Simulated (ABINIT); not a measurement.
# W (Tungsten): electron-phonon coupling

Wanted: the coupling constant λ of W (Tungsten) at ambient pressure.

Calculated with ABINIT 10.8.3; DFT PBE, scalar-relativistic, plane waves, PseudoDojo norm-conserving pseudopotentials.

Most raw output is cut from this account.

## (1) The starting structure

Symmetry: Im-3m, No. 229, cubic system. Conventional cell: a = 3.165 Å, b = 3.165 Å, c = 3.165 Å, α = 90.00°, β = 90.00°, γ = 90.00°. Nearest to W lie 8 W at 2.74 Å.

As a file:

```cif
data_structure
_symmetry_space_group_name_H-M 'P 1'
_symmetry_Int_Tables_number 1
_cell_length_a 2.7407
_cell_length_b 2.7407
_cell_length_c 2.7407
_cell_angle_alpha 109.471
_cell_angle_beta 109.471
_cell_angle_gamma 109.471
_cell_volume 15.85
loop_
_atom_site_label
_atom_site_type_symbol
_atom_site_fract_x
_atom_site_fract_y
_atom_site_fract_z
_atom_site_occupancy
W1 W 0.00000 0.00000 0.00000 1
```

## (2) A first look

A first run with smearing and empty bands tells whether the crystal has a gap, which decides between fixed occupations and smearing later on.

Input file probe.abi:

```
# ground state
tolvrs 1.0d-08
prtden 1
prtwf 1

# basis, mesh and filling
ecut 31.0
ngkpt 8 8 8
nshiftk 1
shiftk 0.0 0.0 0.0
istwfk *1
occopt 7
tsmear 0.005
nband 13
nstep 100
diemac 9.0
prtebands 0
prtgsr 0

# cell and atoms
acell 3*1.0 Angstrom
rprim 
    -1.582345 1.582345 1.582345
    1.582345 -1.582345 1.582345
    1.582345 1.582345 -1.582345
ntypat 1
znucl 74
natom 1
typat 1
xred 
    0.0 0.0 0.0
pp_dirpath "./pseudo"
pseudos "W.upf"
```

The run is started by

```bash
$ OMP_NUM_THREADS=1 mpirun -n 4 abinit probe.abi > probe.log
```

Wall time 5.6 s (4 MPI ranks of Intel Xeon Platinum 8259CL at 2.50GHz (Skylake/Cascade Lake), shared host).

Numbers from this step:

- volume per atom: 15.85 Å³
- pressure: 5.945 GPa
- gap on the k-mesh: 0 eV

No gap opens on this mesh, so smearing is kept; the printed pressure holds the stress of the finite basis too.

## (3) Relaxation

The harmonic expansion needs vanishing forces, and a free crystal bears no stress, so cell and atoms are brought to rest. Stress is more sensitive to the basis than forces are: the last 3 Ha under the cutoff are smoothed with ecutsm, and the cutoff is raised above that of the later runs.

Input file relax.abi:

```
# relaxation
ionmov 2
optcell 2
dilatmx 1.08
ntime 40
tolmxf 1.0d-05
tolvrs 1.0d-14
prtwf 0
prtden 0
chksymtnons 0

# basis, mesh and filling
ecut 39.0
ecutsm 3.0
ngkpt 12 12 12
nshiftk 1
shiftk 0.0 0.0 0.0
istwfk *1
occopt 7
tsmear 0.01
nband 13
nstep 100
diemac 1000000.0
prtebands 0
prtgsr 0

# cell and atoms
acell 3*1.0 Angstrom
rprim 
    -1.582345 1.582345 1.582345
    1.582345 -1.582345 1.582345
    1.582345 1.582345 -1.582345
ntypat 1
znucl 74
natom 1
typat 1
xred 
    0.0 0.0 0.0
pp_dirpath "./pseudo"
pseudos "W.upf"
```

The run is started by

```bash
$ OMP_NUM_THREADS=1 mpirun -n 4 abinit relax.abi > relax.log
```

Wall time 58 s (4 MPI ranks); 3.8 min of CPU time.

Relaxation path:

```
step  energy less that of the first step (eV)  largest force (eV/Å)  volume (Å³)
   1                                   0.0000                0.0000        15.85
   2                                  -0.0052                0.0000        16.13
   3                                  -0.0053                0.0000        16.14
   4                                  -0.0053                0.0000        16.14
```

```
conventional cell, symmetrised  before  after  change
                         a (Å)   3.165  3.184  +0.6 %
                         b (Å)   3.165  3.184  +0.6 %
                         c (Å)   3.165  3.184  +0.6 %
              volume (Å³/atom)   15.85  16.14  +1.9 %
```

Final coordinates:

```cif
data_structure
_symmetry_space_group_name_H-M 'P 1'
_symmetry_Int_Tables_number 1
_cell_length_a 2.7576
_cell_length_b 2.7576
_cell_length_c 2.7576
_cell_angle_alpha 109.471
_cell_angle_beta 109.471
_cell_angle_gamma 109.471
_cell_volume 16.14
loop_
_atom_site_label
_atom_site_type_symbol
_atom_site_fract_x
_atom_site_fract_y
_atom_site_fract_z
_atom_site_occupancy
W1 W 0.00000 0.00000 0.00000 1
```

Numbers from this step:

```
volume per atom : 16.14 Å³
pressure        : 5.67e-6 GPa
```

The volume changes by +1.9 % in this run and stands +1.9 % from the first cell.

## (4) Self-consistent run for the response

The response is built on these wavefunctions, so the potential is converged far more tightly than an energy would need. Smearing stays on, as the first look found no gap above 0.3 eV.

Input file gs.abi:

```
# ground state
tolvrs 1.0d-16
prtden 1
prtwf 1

# basis, mesh and filling
ecut 31.0
ngkpt 12 12 12
nshiftk 1
shiftk 0.0 0.0 0.0
istwfk *1
occopt 7
tsmear 0.01
nband 13
nstep 100
diemac 1000000.0
prtebands 0
prtgsr 0

# cell and atoms
acell 3*1.0 Angstrom
rprim 
    -1.592116235 1.592116235 1.592116235
    1.592116235 -1.592116235 1.592116235
    1.592116235 1.592116235 -1.592116235
ntypat 1
znucl 74
natom 1
typat 1
xred 
    0.0 0.0 0.0
pp_dirpath "./pseudo"
pseudos "W.upf"
```

The run is started by

```bash
$ OMP_NUM_THREADS=1 mpirun -n 4 abinit gs.abi > gs.log
```

Wall time 13 s (4 MPI ranks); 51 s of CPU time.

Numbers from this step:

| Item | Value |
| --- | --- |
| pressure | -0.2268 GPa |

The cell stands at -0.23 GPa: the relaxation ran with a smoothed and higher cutoff, and the difference is a stress of the finite basis.

## (5) Zone-centre response

At q = 0 one unit cell holds all displacements. The response is solved for single atoms along the cell's directions, and symmetry skips those that follow from others. The crystal is treated as a metal, which screens a static field, so no field response is asked.

Input file dfpt_gamma.abi:

```

# common to the responses
getwfk_filepath "gso_WFK"
kptopt 2
nqpt 1
qpt 0.0 0.0 0.0
asr 0
chneut 0

# displacements
rfphon 1
rfatpol 1 1
rfdir 1 1 1
tolvrs 1.0d-10
prtwf 0
prtpot 1

# basis, mesh and filling
ecut 31.0
ngkpt 12 12 12
nshiftk 1
shiftk 0.0 0.0 0.0
istwfk *1
occopt 7
tsmear 0.01
nband 13
nstep 100
diemac 1000000.0
prtebands 0
prtgsr 0

# cell and atoms
acell 3*1.0 Angstrom
rprim 
    -1.592116235 1.592116235 1.592116235
    1.592116235 -1.592116235 1.592116235
    1.592116235 1.592116235 -1.592116235
ntypat 1
znucl 74
natom 1
typat 1
xred 
    0.0 0.0 0.0
pp_dirpath "./pseudo"
pseudos "W.upf"
```

The run is started by

```bash
$ OMP_NUM_THREADS=1 mpirun -n 4 abinit dfpt_gamma.abi > dfpt_gamma.log
```

It took 28 s on 4 MPI ranks.

With one atom there are acoustic modes alone, which should vanish; they come out at 1.12 cm⁻¹ in size, the error that the sum rule removes later.

## (6) Linear response on the mesh

Linear response treats each wavevector of the 4×4×4 mesh in the unit cell; the first-order potentials are kept for the electron-phonon matrix elements.

Input file dfpt_q.abi:

```
ndtset 7

# wavevectors
qpt1 0.25 0.0 0.0
qpt2 0.5 0.0 0.0
qpt3 0.25 0.25 0.0
qpt4 0.25 0.25 0.25
qpt5 -0.25 0.25 0.25
qpt6 0.5 0.5 0.25
qpt7 0.5 0.5 0.5

# displacements
getwfk_filepath "gso_WFK"
getwfq_filepath "gso_WFK"
kptopt 3
nqpt 1
rfphon 1
rfatpol 1 1
rfdir 1 1 1
tolvrs 1.0d-10
prtwf 0
prtpot 1

# basis, mesh and filling
ecut 31.0
ngkpt 12 12 12
nshiftk 1
shiftk 0.0 0.0 0.0
istwfk *1
occopt 7
tsmear 0.01
nband 13
nstep 100
diemac 1000000.0
prtebands 0
prtgsr 0

# cell and atoms
acell 3*1.0 Angstrom
rprim 
    -1.592116235 1.592116235 1.592116235
    1.592116235 -1.592116235 1.592116235
    1.592116235 1.592116235 -1.592116235
ntypat 1
znucl 74
natom 1
typat 1
xred 
    0.0 0.0 0.0
pp_dirpath "./pseudo"
pseudos "W.upf"
```

The run is started by

```bash
$ OMP_NUM_THREADS=1 mpirun -n 4 abinit dfpt_q.abi > dfpt_q.log
```

It took 41 min on 4 MPI ranks; 2.7 h of CPU time.

Read from the output:

* lowest mode on the q mesh (acoustic ones at the zone centre apart): 98.06 cm⁻¹

Frequencies (cm⁻¹) before the sum rule at the irreducible wavevectors but Γ, which is solved apart; negative means imaginary. Frequencies by wavevector:

```
  q (fractions)  star  mode 1  mode 2  mode 3
       0.25 0 0    12   98.06   98.64   159.3
        0.5 0 0     6   124.8     147   216.5
    0.25 0.25 0    24   146.8   164.2   192.4
 0.25 0.25 0.25     2     174     174     174
-0.25 0.25 0.25     6   127.4   127.4   196.2
   0.5 0.5 0.25    12   150.2   183.1   198.7
    0.5 0.5 0.5     1   176.2   176.2   176.2
```

## (7) Interpolated phonon bands

anaddb transforms the dynamical matrices to force constants and back along the path; points of the mesh come back as solved, but for the sum rule and, in polar crystals, the LO-TO term at Γ; the rest is interpolation.

Input file anaddb.abi:

```
ddb_filepath "all_DDB"
output_file "anaddb.abo"
outdata_prefix "anaddb"
ifcflag 1
ngqpt 4 4 4
nqshft 1
q1shft 0.0 0.0 0.0
asr 1
chneut 0
dipdip 0
dipquad 0
quadquad 0
enunit 0
eivec 0
nph1l 62
qph1l 
    0.0 0.0 0.0 1.0
    0.05 -0.05 0.05 1.0
    0.1 -0.1 0.1 1.0
    0.15 -0.15 0.15 1.0
    0.2 -0.2 0.2 1.0
    0.25 -0.25 0.25 1.0
    0.3 -0.3 0.3 1.0
    0.35 -0.35 0.35 1.0
    0.4 -0.4 0.4 1.0
    0.45 -0.45 0.45 1.0
    0.5 -0.5 0.5 1.0
    0.45 -0.45 0.5 1.0
    0.4 -0.4 0.5 1.0
    0.35 -0.35 0.5 1.0
    0.3 -0.3 0.5 1.0
    0.25 -0.25 0.5 1.0
    0.2 -0.2 0.5 1.0
    0.15 -0.15 0.5 1.0
    0.1 -0.1 0.5 1.0
    0.05 -0.05 0.5 1.0
    0.0 0.0 0.5 1.0
    0.0 0.0 0.45 1.0
    0.0 0.0 0.4 1.0
    0.0 0.0 0.35 1.0
    0.0 0.0 0.3 1.0
    0.0 0.0 0.25 1.0
    0.0 0.0 0.2 1.0
    0.0 0.0 0.15 1.0
    0.0 0.0 0.1 1.0
    0.0 0.0 0.05 1.0
    0.0 0.0 0.0 1.0
    0.025 0.025 0.025 1.0
    0.05 0.05 0.05 1.0
    0.075 0.075 0.075 1.0
    0.1 0.1 0.1 1.0
    0.125 0.125 0.125 1.0
    0.15 0.15 0.15 1.0
    0.175 0.175 0.175 1.0
    0.2 0.2 0.2 1.0
    0.225 0.225 0.225 1.0
    0.25 0.25 0.25 1.0
    0.275 0.175 0.275 1.0
    0.3 0.1 0.3 1.0
    0.325 0.025 0.325 1.0
    0.35 -0.05 0.35 1.0
    0.375 -0.125 0.375 1.0
    0.4 -0.2 0.4 1.0
    0.425 -0.275 0.425 1.0
    0.45 -0.35 0.45 1.0
    0.475 -0.425 0.475 1.0
    0.5 -0.5 0.5 1.0
    0.25 0.25 0.25 1.0
    0.225 0.225 0.275 1.0
    0.2 0.2 0.3 1.0
    0.175 0.175 0.325 1.0
    0.15 0.15 0.35 1.0
    0.125 0.125 0.375 1.0
    0.1 0.1 0.4 1.0
    0.075 0.075 0.425 1.0
    0.05 0.05 0.45 1.0
    0.025 0.025 0.475 1.0
    0.0 0.0 0.5 1.0
```

Input file mrgddb.in:

```
all_DDB
merged
8
dfpt_gammao_DDB
dfpt_qo_DS1_DDB
dfpt_qo_DS2_DDB
dfpt_qo_DS3_DDB
dfpt_qo_DS4_DDB
dfpt_qo_DS5_DDB
dfpt_qo_DS6_DDB
dfpt_qo_DS7_DDB
```

The run is started by

```bash
$ mrgddb < mrgddb.in > mrgddb.log
$ OMP_NUM_THREADS=1 anaddb anaddb.abi > anaddb.log
```

The job ended after 0.76 s (1 thread).

Read from the output:

* lowest frequency on the path: 0 cm⁻¹

Anaddb. The phonon branches at the labelled points (cm⁻¹):

```
    point  branch 1  branch 2  branch 3
        Γ         0         0         0
  halfway       127       127       196
        H       176       176       176
  halfway       150       183       199
        N       125       147       216
  halfway        98        99       159
        Γ         0         0         0
  halfway       128       128       166
        P       174       174       174
  halfway       168       186       186
        H       176       176       176
jump to P       174       174       174
  halfway       158       158       198
        N       125       147       216
```

All branches are real along the path.

## (8) Density of states

Sums over the zone need many more wavevectors than were solved, so the interpolation is sampled on a dense mesh.

Input file anaddb.abi:

```
ddb_filepath "all_DDB"
output_file "anaddb.abo"
outdata_prefix "anaddb"
ifcflag 1
ngqpt 4 4 4
nqshft 1
q1shft 0.0 0.0 0.0
asr 1
chneut 0
dipdip 0
dipquad 0
quadquad 0
prtdos 2
ng2qpt 20 20 20
dosdeltae 4.5563e-06
ntemper 11
temperinc 100.0
tempermin 0.0
```

The run is started by

```bash
$ OMP_NUM_THREADS=1 anaddb anaddb.abi > anaddb.log
```

Run time: 0.93 s. Hardware: 1 thread.

This step gave:

```yaml
share_of_modes_beyond_3i_cm_minus1_on_the_dense_interpolated_mesh: 0
zero_point_energy_per_atom: 29.12 meV
heat_capacity_at_300_k: 23.75 J/(mol atoms K)
vibrational_entropy_at_300_k: 33.44 J/(mol atoms K)
```

Tetrahedra. Table of phonon density of states by wavenumber; read off at these points:

```
wavenumber (cm⁻¹)  phonon density of states (1/cm⁻¹/cell)
              0.0                                       0
              5.0                                  1.0e-5
             10.0                                  2.0e-5
             15.0                                  5.0e-5
             20.0                                  1.0e-4
             25.0                                  2.5e-4
             30.0                                  3.8e-4
             35.0                                  5.3e-4
             40.0                                  7.6e-4
             45.0                                  9.6e-4
             50.0                                 0.00122
             55.0                                 0.00151
             60.0                                 0.00184
             65.0                                 0.00221
             70.0                                 0.00265
             75.0                                 0.00313
             80.0                                  0.0037
             85.0                                 0.00431
             90.0                                 0.00506
             95.0                                 0.00598
            100.0                                 0.00694
            105.0                                 0.00828
            110.0                                  0.0098
            115.0                                  0.0118
            120.0                                  0.0148
            125.0                                  0.0208
            130.0                                  0.0247
            135.0                                  0.0266
            140.0                                  0.0290
            145.0                                  0.0325
            150.0                                  0.0376
            155.0                                  0.0394
            158.0                                  0.0410
            160.0                                  0.0385
            165.0                                  0.0319
            170.0                                  0.0291
            175.0                                  0.0258
            180.0                                  0.0225
            185.0                                  0.0179
            190.0                                  0.0234
            195.0                                  0.0294
            200.0                                  0.0329
            204.0                                  0.0358
            205.0                                  0.0352
            210.0                                  0.0145
            215.0                                 0.00395
            220.0                                       0
```

Harmonic thermodynamic functions per atom, summed over the density of states scaled to three modes an atom; melting is ignored. Thermodynamic functions:

```
T (K)  F_vib (meV/atom)  S (J/mol-atom/K)  C_V (J/mol-atom/K)
    0             29.12                 0                   0
   50             28.85             2.234               6.381
  100             25.69             10.24               16.56
  200              7.43             24.06               22.38
  300            -22.65             33.44               23.75
  400            -61.05             40.36               24.27
  500            -105.8              45.8               24.51
  600            -155.7             50.28               24.64
  700            -209.8             54.09               24.72
  800            -267.6             57.39               24.77
  900            -328.6             60.31               24.81
 1000            -392.5             62.92               24.83
```

At 300 K the heat capacity has reached 95 % of the Dulong-Petit value.

(Part 1 of 2 ends here.)

[Host names and launcher messages were left out of these logs when they were recorded.]

[Logs are printed without paths, hosts, clocks, repeated set-up lines and the standing remarks that a program may print on its own settings, such as how far it seeks lower states.]

[Hosts, paths, dates, database ids (printed as entryN), source tags and the programs' standing remarks are cut or masked in the printed files.]
